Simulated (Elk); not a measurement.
**How all numerical settings together moves the magnetism of LiVO2**

Wanted: the cheapest choice of all numerical settings together that holds the magnetic results of LiVO2.

Program: Elk 11.2.3 (patched build). Level of theory: PBE with U = 3.20 eV on V d; all-electron APW+lo, Dirac cores, scalar-relativistic bands. Results are calculated unless marked as measured.

**1. The structure**

The structure is trigonal, space group R-3m (No. 166). Conventional cell: a = 2.837 Å, b = 2.837 Å, c = 14.773 Å, α = 90.00°, β = 90.00°, γ = 120.00°. Nearest to Li lie 6 O at 2.12 Å. V has 6 O at 1.98 Å nearest. O has 3 V at 1.98 Å and 3 Li at 2.12 Å nearest. Farther neighbours and most contacts between anions are not listed.

**2. Rung 1 (rgkmax 5, mesh 4×4×4), start ferro +**

Several settings change at once from rung to rung, from a quick look to a careful run; the headings and inputs name them.

The last three numbers of an atom's line are a seed field in its sphere. It points against the wanted moment and shrinks by the factor reducebf each loop.

File elk.in:

```
tasks
  0

xctype
  20

rgkmax
  5.0

nempty
  4

swidth
  0.003

reducebf
  0.6

epsengy
  1e-05

maxscl
  100

lmaxi
  2

lmaxapw
  6

lmaxo
  4

gmaxvr
  10.0

spinpol
  .true.

sppath
  './'

avec
  2.68085996670 1.54779522346 9.30589330991
  -2.68085996670 1.54779522346 9.30589330991
  0.00000000000 -3.09559044692 9.30589330991

atoms
  3
  'Li.in'
  1
  0.0000000000 0.0000000000 0.0000000000   0.000000 0.000000 0.000000
  'V.in'
  1
  0.5000000000 0.5000000000 0.5000000000   0.000000 0.000000 -0.150000
  'O.in'
  2
  0.2418000000 0.2418000000 0.2418000000   0.000000 0.000000 0.000000
  0.7582000000 0.7582000000 0.7582000000   0.000000 0.000000 0.000000

ngridk
  4 4 4

dft+u
  1 1
  2 2 0.117598 0.000000
```

On the command line:

```sh
$ OMP_NUM_THREADS=4 elk
```

Numbers of over 12 decimals in the logs are rounded to 6 here.

Output:

```text
Warning(init1): few empty states an atom for a second variation :    4.000000000
 they are its basis, with spin, DFT+U, afieldc (12 by default), in Hartree-Fock and RDMFT; 30 and more for pressures
Warning(gndstate): forces or DFT+U at lmaxo under 8 : 4
  [figures from our tests cut]: type lmaxo 8 and lmaxapw 10

--- INFO.OUT ---
┌─────────────────────────┐
│ Elk code version 11.2.3 │
└─────────────────────────┘

All units are atomic (Hartree, Bohr, etc.)

┌─────────────────────────────────────────────────┐
│ Ground-state run starting from atomic densities │
└─────────────────────────────────────────────────┘

Lattice vectors :
   2.680859967       1.547795223       9.305893310
  -2.680859967       1.547795223       9.305893310
   0.000000000      -3.095590447       9.305893310

Species : 1 (Li)
 parameters loaded from : Li.in
 name : lithium
 nuclear charge    :   -3.000000000
 electronic charge :    3.000000000
 atomic mass :    12652.66898
 muffin-tin radius :    1.800000000
 number of radial points in muffin-tin :    593
 inner part over the whole radius :   0.9806707936E-02
 number on inner part of muffin-tin    :    401
 approximate nuclear radius :   0.4000070961E-04
 number of mesh points to nuclear radius :    148
 atomic positions (lattice), magnetic fields (Cartesian) :
  1 :   0.00000000  0.00000000  0.00000000    0.00000000  0.00000000  0.00000000

Species : 2 (V)
 parameters loaded from : V.in
 name : vanadium
 nuclear charge    :   -23.00000000
 electronic charge :    23.00000000
 atomic mass :    92860.67382
 muffin-tin radius :    2.108173325
 number of radial points in muffin-tin :    993
 inner part over the whole radius :   0.9992875275E-02
 number on inner part of muffin-tin    :    697
 approximate nuclear radius :   0.6897515165E-04
 number of mesh points to nuclear radius :    329
 atomic positions (lattice), magnetic fields (Cartesian) :
  1 :   0.50000000  0.50000000  0.50000000    0.00000000  0.00000000 -0.15000000

Species : 3 (O)
 parameters loaded from : O.in
 name : oxygen
 nuclear charge    :   -8.000000000
 electronic charge :    8.000000000
 atomic mass :    29165.12205
 muffin-tin radius :    1.581129993
 number of radial points in muffin-tin :    593
 inner part over the whole radius :   0.9870423414E-02
 number on inner part of muffin-tin    :    406
 approximate nuclear radius :   0.5115538663E-04
 number of mesh points to nuclear radius :    174
 atomic positions (lattice), magnetic fields (Cartesian) :
  1 :   0.24180000  0.24180000  0.24180000    0.00000000  0.00000000  0.00000000
  2 :  -0.24180000 -0.24180000 -0.24180000    0.00000000  0.00000000  0.00000000

Total number of atoms per unit cell :    4
Total muffin-tin volume :    96.79086155
 ratio of muffin-tin to unit cell volume :   0.4177701485

Spin treatment :
 spin-polarised
 global magnetic field (Cartesian) :    0.000000000       0.000000000       0.000000000
 collinear magnetisation in z-direction

Number of Bravais lattice symmetries :   12
Number of crystal symmetries         :   12
Crystal has inversion symmetry
Real symmetric eigensolver will be used

k-point grid :      4     4     4
k-point offset :    0.000000000       0.000000000       0.000000000
k-point set is reduced with full crystal symmetry group
Total number of k-points :       13

Muffin-tin radius times maximum |G+k| :    5.000000000
 using average radius
Maximum |G+k| for APW functions       :    2.828680948
Maximum (1/2)|G+k|²                   :    4.000717952
Maximum |G| for potential and density :    10.00000000
Constant for pseudocharge density :    5
 order of it for each species :   10  10  10
 order of it for pair densities of each species (exact exchange by exxq0 0: 10) :    4   5   3
Radial integration step length :    1

G-vector grid sizes :     32    32    32
Number of G-vectors :     3959

Maximum angular momentum used for
 APW functions            :    6
 outer part of muffin-tin :    4
 inner part of muffin-tin :    2

Number of empty states         :     16
Total number of valence states :     62
Total number of core states    :     14

Third-order local-orbitals added for an l without core states : T
Total number of local-orbitals :     43

Exchange-correlation functional :     20     0     0
 Perdew-Burke-Ernzerhof, Phys. Rev. Lett. 77, 3865 (1996)
 gradient requirement :    1
 generalised gradient approximation (GGA)

DFT+U calculation
 fully localised limit (FLL)
 see Phys. Rev. B 52, R5467 (1995)
 species : 2 (V), l = 2, U =   0.11759800, J =   0.00000000

Smearing type :    3
 Fermi-Dirac
Smearing width :   0.3000000000E-02
Effective electronic temperature (K) :    947.3250744

Mixing type :    3
 Broyden mixing, J. Phys. A: Math. Gen. 17, L317 (1984)

Kohn-Sham potential initialised from atomic data

┌──────────────────────────────┐
│ Self-consistent loop started │
└──────────────────────────────┘

┌─────────────────┐
│ Loop number : 1 │
└─────────────────┘

Energies :
 Fermi                       :     0.256343
 sum of occupied eigenvalues :     -635.51446911744
 electron kinetic            :      1116.7192985675
 core electron kinetic       :      992.59631664027
 Coulomb                     :     -2159.6326898735
 Coulomb potential           :     -1670.3881797183
 nuclear-nuclear             :     -179.29187799221
 electron-nuclear            :     -2297.5825940813
 Hartree                     :      317.24178219999
 Madelung                    :     -1324.4386000144
 xc potential                :     -81.799357254984
 xc effective B-field        :    -0.32274303694750E-01
 external B-field            :      0.000000
 exchange                    :     -62.955254403041
 correlation                 :     -1.656300
 DFT+U                       :     0.38929044126424E-01
 electron entropic           :    -0.18684518400591E-02
 total energy                :     -1107.4878849216
 (external B-field energy excluded from total)

Density of states at Fermi energy :    68.45308332
 (states/Hartree/unit cell)

Estimated indirect band gap :   0.2203126267E-02
 from k-point 11 to k-point 9
Estimated direct band gap   :   0.3639263791E-02
 at k-point 11

Charges :
 core                        :    14.00000000
 valence                     :    28.00000000
 interstitial                :    4.460438216
 muffin-tins (core leakage)
  species : 1 (Li)
   atom 1                    :    2.143045979     (   0.000000000    )
  species : 2 (V)
   atom 1                    :    20.40231621     ( -0.2112143509E-06)
  species : 3 (O)
   atom 1                    :    7.497099800     ( -0.1327735997E-06)
   atom 2                    :    7.497099800     ( -0.1327735997E-06)
 total in muffin-tins        :    37.53956178
 total calculated charge     :    41.99335377
 total charge                :    42.00000000
 error                       :   0.6646225407E-02

Moments :
 interstitial                :   0.2123067460
 muffin-tins
  species : 1 (Li)
   atom 1                    :   0.6087259884E-03
  species : 2 (V)
   atom 1                    :    1.083831569
  species : 3 (O)
   atom 1                    :   0.1755438409E-01
   atom 2                    :   0.1755438409E-01
 total in muffin-tins        :    1.119549063
 total moment                :    1.331855809

[... earlier loops left out ...]

┌──────────────────┐
│ Loop number : 25 │
└──────────────────┘

Energies :
 Fermi                       :     0.287640
 sum of occupied eigenvalues :     -632.58833430295
 electron kinetic            :      1117.6343447892
 core electron kinetic       :      992.36317132706
 Coulomb                     :     -2160.4449832126
 Coulomb potential           :     -1666.6527192393
 nuclear-nuclear             :     -179.29187799221
 electron-nuclear            :     -2302.9353758101
 Hartree                     :      321.78227058973
 Madelung                    :     -1327.1186235929
 xc potential                :     -83.481987886393
 xc effective B-field        :    -0.87971925233804E-01
 external B-field            :      0.000000
 exchange                    :     -62.916720089472
 correlation                 :     -1.661667
 DFT+U                       :     0.87850802396133E-01
 electron entropic           :    -0.10930754624104E-04
 total energy                :     -1107.3011860147
 (external B-field energy excluded from total)

Density of states at Fermi energy :   0.1562472493
 (states/Hartree/unit cell)

Estimated indirect band gap :   0.3526946578E-01
 from k-point 3 to k-point 7
Estimated direct band gap   :   0.3880510195E-01
 at k-point 7

Charges :
 core                        :    14.00000000
 valence                     :    28.00000000
 interstitial                :    4.609388747
 muffin-tins (core leakage)
  species : 1 (Li)
   atom 1                    :    2.171888820     (   0.000000000    )
  species : 2 (V)
   atom 1                    :    20.97468419     ( -0.2113286381E-06)
  species : 3 (O)
   atom 1                    :    7.122019122     ( -0.1292994365E-06)
   atom 2                    :    7.122019122     ( -0.1292994365E-06)
 total in muffin-tins        :    37.39061125
 total calculated charge     :    41.99364184
 total charge                :    42.00000000
 error                       :   0.6358160739E-02

Moments :
 interstitial                :   0.2465449166
 muffin-tins
  species : 1 (Li)
   atom 1                    :  -0.9143567895E-03
  species : 2 (V)
   atom 1                    :    1.710656679
  species : 3 (O)
   atom 1                    :   0.2156736985E-01
   atom 2                    :   0.2156736985E-01
 total in muffin-tins        :    1.752877062
 total moment                :    1.999421978

┌──────────────────────────────┐
│ Self-consistent loop stopped │
└──────────────────────────────┘

Warning : forces or DFT+U at lmaxo under 8 : 4

Wrote STATE.OUT
```

Wall time 14 s (4 threads of Arm Neoverse V2, shared host); peak memory 0.14 GiB.

Spin moment in the muffin-tin sphere by atom:

```
atom  spin moment in the muffin-tin sphere (μB)
 Li1                                       0.00
  V2                                       1.71
  O3                                       0.02
  O4                                       0.02
```

Numbers from this step:

| Item | Value |
| --- | --- |
| magnetization | 1.999 μB |
| final state | ferromagnetic |

After 25 cycles the largest moment stands at 1.71 μB.

**3. Rung 2 (rgkmax 6, mesh 6×6×6), start ferro +**

Changes to elk.in since step 2:

```diff
@@ -7,6 +7,6 @@
 rgkmax
-  5.0
+  6.0
 
 nempty
-  4
+  6
 
@@ -31,6 +31,6 @@
 lmaxo
-  4
+  6
 
 gmaxvr
-  10.0
+  12.0
 
@@ -61,3 +61,3 @@
 ngridk
-  4 4 4
+  6 6 6
```

On the command line:

```sh
$ OMP_NUM_THREADS=4 elk
```

Output:

```text
Warning(init1): few empty states an atom for a second variation :    6.000000000
 they are its basis, with spin, DFT+U, afieldc (12 by default), in Hartree-Fock and RDMFT; 30 and more for pressures
Warning(gndstate): forces or DFT+U at lmaxo under 8 : 6
  [figures from our tests cut]: type lmaxo 8 and lmaxapw 10

--- INFO.OUT ---
┌─────────────────────────┐
│ Elk code version 11.2.3 │
└─────────────────────────┘

All units are atomic (Hartree, Bohr, etc.)

┌─────────────────────────────────────────────────┐
│ Ground-state run starting from atomic densities │
└─────────────────────────────────────────────────┘

Lattice vectors :
   2.680859967       1.547795223       9.305893310
  -2.680859967       1.547795223       9.305893310
   0.000000000      -3.095590447       9.305893310

Species : 1 (Li)
 muffin-tin radius :    1.800000000
 atomic positions (lattice), magnetic fields (Cartesian) :
  1 :   0.00000000  0.00000000  0.00000000    0.00000000  0.00000000  0.00000000

Species : 2 (V)
 muffin-tin radius :    2.108173325
 atomic positions (lattice), magnetic fields (Cartesian) :
  1 :   0.50000000  0.50000000  0.50000000    0.00000000  0.00000000 -0.15000000

Species : 3 (O)
 muffin-tin radius :    1.581129993
 atomic positions (lattice), magnetic fields (Cartesian) :
  1 :   0.24180000  0.24180000  0.24180000    0.00000000  0.00000000  0.00000000
  2 :  -0.24180000 -0.24180000 -0.24180000    0.00000000  0.00000000  0.00000000

Total number of atoms per unit cell :    4
Total muffin-tin volume :    96.79086155
 ratio of muffin-tin to unit cell volume :   0.4177701485

Spin treatment :
 spin-polarised
 global magnetic field (Cartesian) :    0.000000000       0.000000000       0.000000000
 collinear magnetisation in z-direction

[...]
electron-nuclear            :     -2303.2654227868
 Hartree                     :      322.08810154427
 Madelung                    :     -1327.6684792556
 xc potential                :     -83.514730689529
 xc effective B-field        :    -0.91543131995468E-01
 external B-field            :      0.000000
 exchange                    :     -62.956127856007
 correlation                 :     -1.658885
 DFT+U                       :     0.90758787617812E-01
 electron entropic           :    -0.25021239956563E-05
 total energy                :     -1107.4288226320
 (external B-field energy excluded from total)

Density of states at Fermi energy :   0.2729504395E-01
 (states/Hartree/unit cell)

Estimated indirect band gap :   0.4718583953E-01
 from k-point 26 to k-point 13
Estimated direct band gap   :   0.4751360669E-01
 at k-point 13

Charges :
 core                        :    14.00000000
 valence                     :    28.00000000
 interstitial                :    4.452731147
 muffin-tins (core leakage)
  species : 1 (Li)
   atom 1                    :    2.177440094     (   0.000000000    )
  species : 2 (V)
   atom 1                    :    21.01249225     ( -0.2113234530E-06)
  species : 3 (O)
   atom 1                    :    7.178668257     ( -0.1288119611E-06)
   atom 2                    :    7.178668257     ( -0.1288119611E-06)
 total in muffin-tins        :    37.54726885
 total calculated charge     :    41.99761751
 total charge                :    42.00000000
 error                       :   0.2382491623E-02

Moments :
 interstitial                :   0.2234762866
 muffin-tins
  species : 1 (Li)
   atom 1                    :  -0.1080646296E-02
  species : 2 (V)
   atom 1                    :    1.729893203
  species : 3 (O)
   atom 1                    :   0.2376014246E-01
   atom 2                    :   0.2376014246E-01
 total in muffin-tins        :    1.776332842
 total moment                :    1.999809128

┌──────────────────────────────┐
│ Self-consistent loop stopped │
└──────────────────────────────┘

Warning : forces or DFT+U at lmaxo under 8 : 6

Wrote STATE.OUT
```

It took 57 s on 4 threads; peak memory 0.21 GiB; 3.6 min of CPU time.

Spin moment in the muffin-tin sphere by atom:

```
atom  spin moment in the muffin-tin sphere (μB)
 Li1                                       0.00
  V2                                       1.73
  O3                                       0.02
  O4                                       0.02
```

Numbers from this step:

| Item | Value |
| --- | --- |
| magnetization | 2.000 μB |
| final state | ferromagnetic |

The largest moment moves by +0.02 μB from rung 1, at 5.1 times its CPU time.

**4. Rung 3 (rgkmax 7, mesh 8×8×8), start ferro +**

Changes to elk.in since step 3:

```diff
@@ -7,6 +7,6 @@
 rgkmax
-  6.0
+  7.0
 
 nempty
-  6
+  10
 
@@ -28,3 +28,3 @@
 lmaxapw
-  6
+  8
 
@@ -61,3 +61,3 @@
 ngridk
-  6 6 6
+  8 8 8
```

On the command line:

```sh
$ OMP_NUM_THREADS=4 elk
```

Output:

```text
Warning(init1): few empty states an atom for a second variation :    10.00000000
 they are its basis, with spin, DFT+U, afieldc (12 by default), in Hartree-Fock and RDMFT; 30 and more for pressures
Warning(gndstate): forces or DFT+U at lmaxo under 8 : 6
  [figures from our tests cut]: type lmaxo 8 and lmaxapw 10

--- INFO.OUT ---
┌─────────────────────────┐
│ Elk code version 11.2.3 │
└─────────────────────────┘

All units are atomic (Hartree, Bohr, etc.)

┌─────────────────────────────────────────────────┐
[...]
error                       :   0.2430986479E-02

Moments :
 interstitial                :   0.2165014447
 muffin-tins
  species : 1 (Li)
   atom 1                    :  -0.1110186073E-02
  species : 2 (V)
   atom 1                    :    1.734465586
  species : 3 (O)
   atom 1                    :   0.2499140065E-01
   atom 2                    :   0.2499140065E-01
 total in muffin-tins        :    1.783338201
 total moment                :    1.999839646

┌──────────────────────────────┐
│ Self-consistent loop stopped │
└──────────────────────────────┘

Warning : forces or DFT+U at lmaxo under 8 : 6

Wrote STATE.OUT

[key lines of the parts left out:]
total energy                :     -1107.4534796084
```

It took 2.4 min on 4 threads; peak memory 0.23 GiB.

Numbers from this step:

```
magnetization  : 2.000 μB
final state    : ferromagnetic
largest moment : 1.734 μB
```

The largest moment is that of rung 2, at 2.6 times its CPU time.

**5. Rung 4 (rgkmax 8, mesh 10×10×10), start ferro +**

Changes to elk.in since step 4:

```diff
@@ -7,6 +7,6 @@
 rgkmax
-  7.0
+  8.0
 
 nempty
-  10
+  16
 
@@ -28,9 +28,9 @@
 lmaxapw
+  10
+
+lmaxo
   8
 
-lmaxo
-  6
-
 gmaxvr
-  12.0
+  16.0
 
@@ -61,3 +61,3 @@
 ngridk
-  8 8 8
+  10 10 10
```

On the command line:

```sh
$ OMP_NUM_THREADS=4 elk
```

Output:

```text
┌─────────────────────────┐
│ Elk code version 11.2.3 │
└─────────────────────────┘

All units are atomic (Hartree, Bohr, etc.)

┌─────────────────────────────────────────────────┐
│ Ground-state run starting from atomic densities │
└─────────────────────────────────────────────────┘

Lattice vectors :
   2.680859967       1.547795223       9.305893310
  -2.680859967       1.547795223       9.305893310
   0.000000000      -3.095590447       9.305893310

Species : 1 (Li)
 muffin-tin radius :    1.800000000
[...]
total charge                :    42.00000000
 error                       :   0.2717778086E-03

Moments :
 interstitial                :   0.2104132823
 muffin-tins
  species : 1 (Li)
   atom 1                    :  -0.9635217929E-03
  species : 2 (V)
   atom 1                    :    1.736801526
  species : 3 (O)
   atom 1                    :   0.2685769121E-01
   atom 2                    :   0.2685769121E-01
 total in muffin-tins        :    1.789553387
 total moment                :    1.999966669

┌──────────────────────────────┐
│ Self-consistent loop stopped │
└──────────────────────────────┘

Wrote STATE.OUT

[key lines of the parts left out:]
total energy                :     -1107.4587042669
```

It took 12 min on 4 threads; peak memory 0.54 GiB.

Numbers from this step:

| Quantity | Value |
| --- | --- |
| magnetization | 2.000 μB |
| final state | ferromagnetic |
| largest moment | 1.737 μB |

The largest moment is that of rung 3, at 5.0 times its CPU time.

**6. The rungs together**

Ladder, by row:

```
rung  rgkmax      mesh  empty states an atom  state from the first start  moment, first (μB)  CPU time (s)
   1       5     4x4x4                     4               ferromagnetic               1.711         41.75
   2       6     6x6x6                     6               ferromagnetic                1.73         213.2
   3       7     8x8x8                    10               ferromagnetic               1.734         552.4
   4       8  10x10x10                    16               ferromagnetic               1.737          2751
```

**7. Results**

```yaml
range_of_the_moment_in_the_table_first_start: 1.71 to 1.74 μB
range_of_cpu_time: 42 s to 46 min
first_rung_from_which_all_stay_within_0p03_mu_b_of_the_last: 1
```

From rung 1 on the result stays within 0.026 μB of the last rung, inside the margin of 0.03 μB set for it, at 1.5 % of the last rung's cost. Only the parallel start was run, so no other order was compared. With a GGA and lmaxo under 10 this build's totals carry angular errors that reach some ten meV an atom in oxides, so smaller differences are in doubt. Under a U a part-filled d shell can order its orbitals; no such lower state was searched for, and the cell's symmetry can forbid it.

[Logs and program files are shortened in this print: banners, set-up blocks, solver, clock and traceback lines can be left out without a mark of their own.]

[Logs are printed without paths, hosts, clocks, repeated set-up lines and the standing remarks that a program may print on its own settings, such as how far it seeks lower states.]

[Hosts, paths, dates, database ids (printed as entryN), source tags and the programs' standing remarks are cut or masked in the printed files.]

[Where a cell is said to come from a database of computed structures, the database is the Materials Project.]
